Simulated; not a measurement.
**Fermi-contact shifts in LiMnPO4**

Wanted: contact shifts and dipolar anisotropies of 7Li, 31P and 17O in paramagnetic LiMnPO4 at 320 K.

Program: an electronic-structure code. Level of theory: DFT, r2SCAN, plane-wave PAW, default files (PAW set soft_2), collinear spin, scalar-relativistic. Results are calculated unless marked as measured.

**1. Starting point**

The structure is orthorhombic, space group Cmcm (No. 63). Conventional cell: a = 5.637 Å, b = 8.474 Å, c = 6.407 Å, α = 90.00°, β = 90.00°, γ = 90.00°. Nearest to Mn lie 4 O at 2.06 to 2.21 Å. Nearest to P lie 4 O at 1.54 to 1.56 Å. O has 1 P at 1.54 Å and 1 Mn at 2.06 Å and 1 Li at 2.11 Å nearest. Nearest to O lie 1 P at 1.56 Å and 1 Mn at 2.21 Å and 2 Li at 2.27 Å. Nearest to Li lie 6 O at 2.11 to 2.27 Å. Farther neighbours and most contacts between anions are not listed.

The cell is a computed entry of the Materials Project; it need not be the form that is stable at ambient conditions. The run's cell holds 28 atoms, a multiple of the primitive cell, so that one ion can be reversed against another. The atoms were relaxed beforehand at this level of theory at fixed cell, with all moments parallel.

**2. The ferromagnetic state**

With all Mn moments parallel, the spin density at each nucleus is that of the fully magnetised paramagnet.

File input.yaml:

```yaml
crystal:
  lattice:
    - [6.407366, 0.0, 0.0]
    - [0.0, 5.636964, 0.0]
    - [0.0, 0.0, 8.474394]
  atoms:
    - { symbol: Mn, position: [0.25, 0.0, 0.1795973464], spin: 5.0 }
    - { symbol: Mn, position: [0.75, 0.0, 0.8204026536], spin: 5.0 }
    - { symbol: Mn, position: [0.25, 0.5, 0.679603859], spin: 5.0 }
    - { symbol: Mn, position: [0.75, 0.5, 0.320396141], spin: 5.0 }
    - { symbol: P, position: [0.75, 0.5, 0.647846526] }
    - { symbol: P, position: [0.75, 0.0, 0.1478382076] }
    - { symbol: P, position: [0.25, 0.5, 0.352153474] }
    - { symbol: P, position: [0.25, 0.0, 0.8521617924] }
    - { symbol: O, position: [0.9446424768, 0.5, 0.7548012871] }
    - { symbol: O, position: [0.9446421964, 0.0, 0.2547966893] }
    - { symbol: O, position: [0.5553575232, 0.5, 0.7548012871] }
    - { symbol: O, position: [0.5553578036, 0.0, 0.2547966893] }
    - { symbol: O, position: [0.4446424768, 0.5, 0.2451987129] }
    - { symbol: O, position: [0.4446421964, 0.0, 0.7452033107] }
    - { symbol: O, position: [0.0553575232, 0.5, 0.2451987129] }
    - { symbol: O, position: [0.0553578036, 0.0, 0.7452033107] }
    - { symbol: O, position: [0.25, 0.2197355525, 0.9631241659] }
    - { symbol: O, position: [0.25, 0.7197351267, 0.4631190634] }
    - { symbol: O, position: [0.75, 0.2197355525, 0.0368758341] }
    - { symbol: O, position: [0.75, 0.7197351267, 0.5368809366] }
    - { symbol: O, position: [0.25, 0.7802644475, 0.9631241659] }
    - { symbol: O, position: [0.25, 0.2802648733, 0.4631190634] }
    - { symbol: O, position: [0.75, 0.7802644475, 0.0368758341] }
    - { symbol: O, position: [0.75, 0.2802648733, 0.5368809366] }
    - { symbol: Li, position: [0.0, 0.5, 0.0] }
    - { symbol: Li, position: [0.0, 0.0, 0.5] }
    - { symbol: Li, position: [0.5, 0.5, 0.0] }
    - { symbol: Li, position: [0.5, 0.0, 0.5] }
magnetization:
  spin_polarized: true
kpoints:
  mp_grid: { grid: [4, 4, 3] }
scf:
  lower_state_search: "off"
  occupations: { method: fermi_dirac, width: 0.02 }
hamiltonian:
  xc: r2scan
output:
  efg:
    contact_densities: true
    quadrupole_moments_barn: { Mn: 0.33, O: -0.02558, Li: -0.0401 }
  forces: false
  write_density: true
  write_potential: true
  elf: true
  volumetric_format: npy
```

Launch:

```bash
dft run input.yaml --threads 8 --pin off --max-ram 16384MiB --backend cpu --events-out ev --progress --plain --runs-dir out
```

Numbers of over 12 decimals in the logs are rounded to 6 here.

What it wrote:

```text
[a pick of lines, long numbers rounded; other set-up, energy and force rows are left out]
Warning: the atoms were moved onto the symmetric positions of the space group found under crystal.symmetry.tolerance 1.0e-5 (fractional; no operation is sought that the atoms, as they stand in a round, miss by more than twice it, and no atom is moved by as much as it), and the run uses the moved positions. Before a round's move an operation carried an atom to 7.05e-5 Å from where it should land, the largest such dist [...]
Functional definition: r2SCAN
Crystal: 28 atoms, lattice volume = 306.079 Å³
Basis set: ecut = 500 eV, 7765 PW (Γ), exchange–correlation on 192×180×256 points (64 copies of the dense FFT grid, shifted against one another)
Symmetry: 16 space group operations
Magnetic group: BNS 63.457 (UNI 555), of the structure as read, at distance tolerance 6.7e-5 Å
k-points: 18 of 48
Functional: x = r2scan, c = r2scan; τ floored in thin density (d = 2e-4 eV/Å³)
SCF iter   1: F=-28215.443382 eV  HF=-28623.252333 eV  |F-HF|=4.08e2  |Δ(HF+E_count)|=         —  Δρ=2.78e-1 (↑9.23e-2 ↓2.78e-1)  dr2=4.49e2  dr2_τ=1.46e0  dr2_m=2.70e1  M=11.518 μB ∫|m|=11.534 μB  β_m=0.30  ethr=3.10e-3  ⟨swp⟩=6.6  Hψ=20849  notcnv=0  defer=204
preconditioner: auto → Kerker (q_TF=auto, 2.515 Å⁻¹)  [metal: Δε(μ)=0.004 eV  Ē_g=14.960 eV  σ=0.020 eV  W_gap=0.04  n_scr=86 (ndim 8)  ℏωp=25.8 eV  f_vac=0.000  D(μ)=33.39/eV (n_scr^D=440)]
SCF iter   2: F=-28582.438637 eV  HF=-28597.125977 eV  |F-HF|=1.47e1  |Δ(HF+E_count)|=    2.61e1  Δρ=5.07e-2 (↑4.80e-2 ↓5.07e-2)  dr2=2.43e1  dr2_τ=1.34e0  dr2_m=2.45e-1  M=20.000 μB ∫|m|=20.015 μB  β_m=0.30  ethr=3.10e-3  ⟨swp⟩=4.5  Hψ=10805  notcnv=0  defer=896  κ⁻¹=1.0e0(r=1)
preconditioner: auto → Resta (q_TF=auto, 2.515 Å⁻¹)  ε∞=3.6  [insulator: Δε(μ)=3.165 eV  Ē_g=16.008 eV  σ=0.020 eV  W_gap=1.00  n_scr=86 (ndim 8)  ℏωp=25.8 eV  f_vac=0.000  D(μ)=0.00/eV (n_scr^D=0)  ε∞_Penn≈3.6]
SCF iter   3: F=-28591.608314 eV  HF=-28594.111987 eV  |F-HF|=2.50e0  |Δ(HF+E_count)|=    3.01e0  Δρ=2.89e-2 (↑2.70e-2 ↓2.89e-2)  dr2=7.51e0  dr2_τ=1.23e-1  dr2_m=1.58e-1  M=20.000 μB ∫|m|=20.012 μB  β_m=1.20  ethr=3.10e-3  ⟨swp⟩=2.7  Hψ=8864  notcnv=0  defer=904
SCF iter   4: F=-28593.906370 eV  HF=-28593.945093 eV  |F-HF|=3.87e-2  |Δ(HF+E_count)|=   1.67e-1  Δρ=1.74e-2 (↑1.74e-2 ↓1.71e-2)  dr2=2.75e0  dr2_τ=4.64e-2  dr2_m=5.86e-3  M=20.000 μB ∫|m|=20.049 μB  β_m=1.20  ethr=3.10e-3  ⟨swp⟩=3.6  Hψ=9120  notcnv=0  defer=904  κ⁻¹=1.0e0(r=1)
SCF iter   5: F=-28594.676505 eV  HF=-28594.461988 eV  |F-HF|=2.15e-1  |Δ(HF+E_count)|=   5.17e-1  Δρ=9.52e-3 (↑9.52e-3 ↓9.35e-3)  dr2=5.59e-1  dr2_τ=1.21e-2  dr2_m=1.53e-2  M=20.000 μB ∫|m|=20.063 μB  β_m=1.20  ethr=1.47e-3  ⟨swp⟩=3.1  Hψ=7968  notcnv=0  defer=904  κ⁻¹=8.6e-2(r=2)
SCF iter   6: F=-28594.775528 eV  HF=-28594.691344 eV  |F-HF|=8.42e-2  |Δ(HF+E_count)|=   2.29e-1  Δρ=5.70e-3 (↑5.70e-3 ↓4.96e-3)  dr2=1.51e-1  dr2_τ=3.90e-3  dr2_m=7.84e-3  M=20.000 μB ∫|m|=20.058 μB  β_m=1.20  ethr=2.97e-4  ⟨swp⟩=3.4  Hψ=7355  notcnv=0  defer=904  κ⁻¹=5.3e-2(r=3)
SCF iter   7: F=-28594.789472 eV  HF=-28594.790678 eV  |F-HF|=1.21e-3  |Δ(HF+E_count)|=   9.93e-2  Δρ=2.23e-3 (↑2.23e-3 ↓1.94e-3)  dr2=3.57e-2  dr2_τ=7.46e-4  dr2_m=2.16e-4  M=20.000 μB ∫|m|=20.052 μB  β_m=1.20  ethr=8.02e-5  ⟨swp⟩=3.1  Hψ=8903  notcnv=0  defer=902  κ⁻¹=3.3e-3(r=4)
SCF iter   8: F=-28594.794039 eV  HF=-28594.794935 eV  |F-HF|=8.97e-4  |Δ(HF+E_count)|=   4.26e-3  Δρ=1.10e-3 (↑8.73e-4 ↓1.10e-3)  dr2=9.09e-3  dr2_τ=1.83e-4  dr2_m=1.95e-4  M=20.000 μB ∫|m|=20.052 μB  β_m=1.20  ethr=1.90e-5  ⟨swp⟩=2.6  Hψ=5143  notcnv=0  defer=902  κ⁻¹=1.7e-3(r=5)
SCF iter   9: F=-28594.795349 eV  HF=-28594.794608 eV  |F-HF|=7.41e-4  |Δ(HF+E_count)|=   3.27e-4  Δρ=3.74e-4 (↑3.38e-4 ↓3.74e-4)  dr2=8.04e-4  dr2_τ=2.52e-5  dr2_m=7.86e-6  M=20.000 μB ∫|m|=20.051 μB  β_m=1.20  ethr=4.84e-6  ⟨swp⟩=2.4  Hψ=7308  notcnv=0  defer=902  κ⁻¹=9.2e-5(r=6)
SCF iter  10: F=-28594.795586 eV  HF=-28594.795207 eV  |F-HF|=3.80e-4  |Δ(HF+E_count)|=   5.98e-4  Δρ=2.15e-4 (↑2.15e-4 ↓2.08e-4)  dr2=2.97e-4  dr2_τ=9.80e-6  dr2_m=8.77e-7  M=20.000 μB ∫|m|=20.051 μB  β_m=1.20  ethr=4.27e-7  ⟨swp⟩=2.4  Hψ=7845  notcnv=0  defer=902  κ⁻¹=3.3e-5(r=7)
SCF iter  11: F=-28594.795640 eV  HF=-28594.795695 eV  |F-HF|=5.47e-5  |Δ(HF+E_count)|=   4.89e-4  Δρ=9.41e-5 (↑9.41e-5 ↓5.34e-5)  dr2=4.63e-5  dr2_τ=1.20e-6  dr2_m=3.99e-6  M=20.000 μB ∫|m|=20.050 μB  β_m=1.20  ethr=1.58e-7  ⟨swp⟩=2.2  Hψ=7827  notcnv=0  defer=902  κ⁻¹=3.6e-6(r=8)
SCF iter  12: F=-28594.795920 eV  HF=-28594.795935 eV  |F-HF|=1.46e-5  |Δ(HF+E_count)|=   2.40e-4  Δρ=3.39e-5 (↑3.39e-5 ↓3.00e-5)  dr2=8.41e-6  dr2_τ=2.63e-7  dr2_m=1.25e-7  M=20.000 μB ∫|m|=20.050 μB  β_m=1.20  ethr=2.46e-8  ⟨swp⟩=2.2  Hψ=7058  notcnv=0  defer=902  κ⁻¹=1.8e-6(r=8)
SCF iter  13: F=-28594.795925 eV  HF=-28594.795922 eV  |F-HF|=3.48e-6  |Δ(HF+E_count)|=   1.35e-5  Δρ=1.71e-5 (↑1.71e-5 ↓1.70e-5)  dr2=1.80e-6  dr2_τ=5.91e-8  dr2_m=1.05e-8  M=20.000 μB ∫|m|=20.050 μB  β_m=1.20  ethr=4.47e-9  ⟨swp⟩=2.0  Hψ=6790  notcnv=0  defer=902  κ⁻¹=1.8e-6(r=8)
[...]
atom  10  O  V_zz =    +9.044021   η = 0.3420   by run symmetry: allowed   C_q = -5.5939 MHz
            electrostatic potential = -621.538757 V   contact ρ = 2150.863039 e/Å³   contact ρ_s (e/Å³): all electrons +0.421051, valence +0.481951
  atom  11  O  V_zz =    +9.044021   η = 0.3420   by run symmetry: allowed   C_q = -5.5939 MHz
            electrostatic potential = -621.538757 V   contact ρ = 2150.863039 e/Å³   contact ρ_s (e/Å³): all electrons +0.421051, valence +0.481951
  atom  12  O  V_zz =    +9.044021   η = 0.3420   by run symmetry: allowed   C_q = -5.5939 MHz
            electrostatic potential = -621.538757 V   contact ρ = 2150.863039 e/Å³   contact ρ_s (e/Å³): all electrons +0.421051, valence +0.481951
  atom  13  O  V_zz =    +9.044021   η = 0.3420   by run symmetry: allowed   C_q = -5.5939 MHz
            electrostatic potential = -621.538757 V   contact ρ = 2150.863039 e/Å³   contact ρ_s (e/Å³): all electrons +0.421051, valence +0.481951
  atom  14  O  V_zz =    +9.044021   η = 0.3420   by run symmetry: allowed   C_q = -5.5939 MHz
            electrostatic potential = -621.538757 V   contact ρ = 2150.863039 e/Å³   contact ρ_s (e/Å³): all electrons +0.421051, valence +0.481951
  atom  15  O  V_zz =    +9.044021   η = 0.3420   by run symmetry: allowed   C_q = -5.5939 MHz
            electrostatic potential = -621.538757 V   contact ρ = 2150.863039 e/Å³   contact ρ_s (e/Å³): all electrons +0.421051, valence +0.481951
  atom  16  O  V_zz =    +9.044021   η = 0.3420   by run symmetry: allowed   C_q = -5.5939 MHz
            electrostatic potential = -621.538757 V   contact ρ = 2150.863039 e/Å³   contact ρ_s (e/Å³): all electrons +0.421051, valence +0.481951
  atom  17  O  V_zz =    +7.549395   η = 0.5868   by run symmetry: allowed   C_q = -4.6695 MHz
            electrostatic potential = -621.576188 V   contact ρ = 2151.629491 e/Å³   contact ρ_s (e/Å³): all electrons +0.555234, valence +0.637687
  atom  18  O  V_zz =    +7.549395   η = 0.5868   by run symmetry: allowed   C_q = -4.6695 MHz
            electrostatic potential = -621.576188 V   contact ρ = 2151.629491 e/Å³   contact ρ_s (e/Å³): all electrons +0.555234, valence +0.637687
  atom  19  O  V_zz =    +7.549395   η = 0.5868   by run symmetry: allowed   C_q = -4.6695 MHz
            electrostatic potential = -621.576188 V   contact ρ = 2151.629491 e/Å³   contact ρ_s (e/Å³): all electrons +0.555234, valence +0.637687
  atom  20  O  V_zz =    +7.549395   η = 0.5868   by run symmetry: allowed   C_q = -4.6695 MHz
            electrostatic potential = -621.576188 V   contact ρ = 2151.629491 e/Å³   contact ρ_s (e/Å³): all electrons +0.555234, valence +0.637687
  atom  21  O  V_zz =    +7.549395   η = 0.5868   by run symmetry: allowed   C_q = -4.6695 MHz
            electrostatic potential = -621.576188 V   contact ρ = 2151.629491 e/Å³   contact ρ_s (e/Å³): all electrons +0.555234, valence +0.637687
  atom  22  O  V_zz =    +7.549395   η = 0.5868   by run symmetry: allowed   C_q = -4.6695 MHz
            electrostatic potential = -621.576188 V   contact ρ = 2151.629491 e/Å³   contact ρ_s (e/Å³): all electrons +0.555234, valence +0.637687
  atom  23  O  V_zz =    +7.549395   η = 0.5868   by run symmetry: allowed   C_q = -4.6695 MHz
            electrostatic potential = -621.576188 V   contact ρ = 2151.629491 e/Å³   contact ρ_s (e/Å³): all electrons +0.555234, valence +0.637687
  atom  24  O  V_zz =    +7.549395   η = 0.5868   by run symmetry: allowed   C_q = -4.6695 MHz
            electrostatic potential = -621.576188 V   contact ρ = 2151.629491 e/Å³   contact ρ_s (e/Å³): all electrons +0.555234, valence +0.637687
  atom  25  Li V_zz =    -0.076271   η = 0.8616   by run symmetry: allowed   C_q = +0.0740 MHz
            electrostatic potential = -170.039493 V   contact ρ = 93.881016 e/Å³   contact ρ_s (e/Å³): all electrons -0.004052, valence -0.003871
  atom  26  Li V_zz =    -0.076271   η = 0.8616   by run symmetry: allowed   C_q = +0.0740 MHz
            electrostatic potential = -170.039493 V   contact ρ = 93.881016 e/Å³   contact ρ_s (e/Å³): all electrons -0.004052, valence -0.003871
  atom  27  Li V_zz =    -0.076271   η = 0.8616   by run symmetry: allowed   C_q = +0.0740 MHz
            electrostatic potential = -170.039493 V   contact ρ = 93.881016 e/Å³   contact ρ_s (e/Å³): all electrons -0.004052, valence -0.003871
  atom  28  Li V_zz =    -0.076271   η = 0.8616   by run symmetry: allowed   C_q = +0.0740 MHz
            electrostatic potential = -170.039493 V   contact ρ = 93.881016 e/Å³   contact ρ_s (e/Å³): all electrons -0.004052, valence -0.003871
--- Band table (eV; the first three rows and the last of 36) ---
  k-point 0 ↑: bands = ["-77.6952", "-77.6952", "-77.6952", "-77.6952", "-45.2569", "-45.2569", "-45.2567", "-45.2567", "-45.2083", "-45.2082", "-45.2082", "-45.2081", "-45.1111", "-45.1110", "-45.1108", "-45.1107", "-38.9600", "-38.9600", "-38.9562", "-38.9562", "-16.2460", "-16.0495", "-15.9680", "-15.9358", "-13.7412", "-13.7163", "-13.6957", "-13.6877", "-13.6242", "-13.5891", "-13.4131", "-13.4125", "-13.4106",  [...]
  k-point 1 ↑: bands = ["-77.6952", "-77.6952", "-77.6952", "-77.6952", "-45.2569", "-45.2569", "-45.2567", "-45.2567", "-45.2082", "-45.2082", "-45.2081", "-45.2081", "-45.1111", "-45.1110", "-45.1107", "-45.1107", "-38.9600", "-38.9600", "-38.9562", "-38.9562", "-16.2091", "-16.1190", "-15.9407", "-15.9327", "-13.7071", "-13.6939", "-13.6899", "-13.6886", "-13.6486", "-13.6250", "-13.4127", "-13.4124", "-13.4074",  [...]
  k-point 2 ↑: bands = ["-77.6952", "-77.6952", "-77.6952", "-77.6952", "-45.2569", "-45.2568", "-45.2567", "-45.2567", "-45.2082", "-45.2082", "-45.2082", "-45.2081", "-45.1110", "-45.1109", "-45.1108", "-45.1107", "-38.9600", "-38.9600", "-38.9562", "-38.9562", "-16.2016", "-16.0251", "-16.0037", "-15.9440", "-13.7155", "-13.7132", "-13.6559", "-13.6489", "-13.6354", "-13.6149", "-13.4562", "-13.4543", "-13.4039",  [...]
  k-point 17 ↓: bands = ["-71.2450", "-71.2450", "-71.2450", "-71.2450", "-38.9587", "-38.9587", "-38.9587", "-38.9587", "-38.8748", "-38.8748", "-38.8748", "-38.8748", "-38.7811", "-38.7811", "-38.7811", "-38.7811", "-38.6622", "-38.6622", "-38.6622", "-38.6622", "-15.9410", "-15.9410", "-15.9410", "-15.9410", "-13.5948", "-13.5948", "-13.5948", "-13.5948", "-13.4976", "-13.4976", "-13.4976", "-13.4976", "-13.2569", [...]
[key lines of the parts left out:]
SCF converged after 17 iterations
Magnetization: 20.0000 μB (104.0000 up, 84.0000 down)
Free energy (F): -28594.795926 eV
Fermi energy:    8.173925 eV
```

Wall time 58 s (8 threads of Arm Neoverse V2, shared host); peak memory 3.6 GiB.

The cell holds 20.00 μB on 4 Mn, so S = 2.50. The contact field is B = (2μ₀/3) μB ρ_s, 7.769 T for 1 e/Å³, and A_iso = γB/(2πS) sums over all ions. The valence part leaves out the polarisation of the shells that the files keep in the core (H has none; for Li and Na most or all inner electrons count as valence):

```tsv
site	atom	atoms in cell	links to Mn	field (T)	valence part (T)	A_iso (MHz)
Li	25	4	6 Mn through links of 98 to 106° (6)	-0.0315	-0.0301	-0.208
P	5	4	3 Mn through links of 93° (2) and 126° (2)	2.23	2.14	15.4
O(1)	9	8	bonded to 1 Mn at 2.06 Å	3.27	3.74	-7.56
O(2)	17	8	bonded to 1 Mn at 2.21 Å	4.31	4.95	-9.96
```

Spin density in the ac plane at fractional y = 0.000, with atoms of Mn and P and O and Li within 0.2 Å of it.

Ten even steps from '_' (0.0 e/Å³) to '@' (7.5 e/Å³), each cell a mean:
```
____________________________________
____________________________________
________________________..--::______
________________________--@@**..____
________________________--##++..____
__________________________....______
____________________________________
____________________________________
____________________________________
____________________________________
____________________________________
____________________________________
____________________________________
____________________________________
____________________________________
____________________________________
____________________________________
______..==--________________________
______--@@##..______________________
______::++==..______________________
________..__________________________
____________________________________
____________________________________
```
Columns run along a (6.4 Å), rows up along c (8.5 Å). Atoms in or near the plane, at fractional coordinates: Mn at (0.25, 0.18), Mn at (0.75, 0.82), P at (0.75, 0.15), P at (0.25, 0.85), O at (0.94, 0.25), O at (0.56, 0.25), O at (0.44, 0.75), O at (0.06, 0.75), Li at (0.00, 0.50), Li at (0.50, 0.50).

[end of part 1 of 2]

[Logs are printed without paths, hosts, clocks, repeated set-up lines and the standing remarks that a program may print on its own settings, such as how far it seeks lower states.]

[Hosts, paths, dates, database ids (printed as entryN), source tags and the programs' standing remarks are cut or masked in the printed files.]
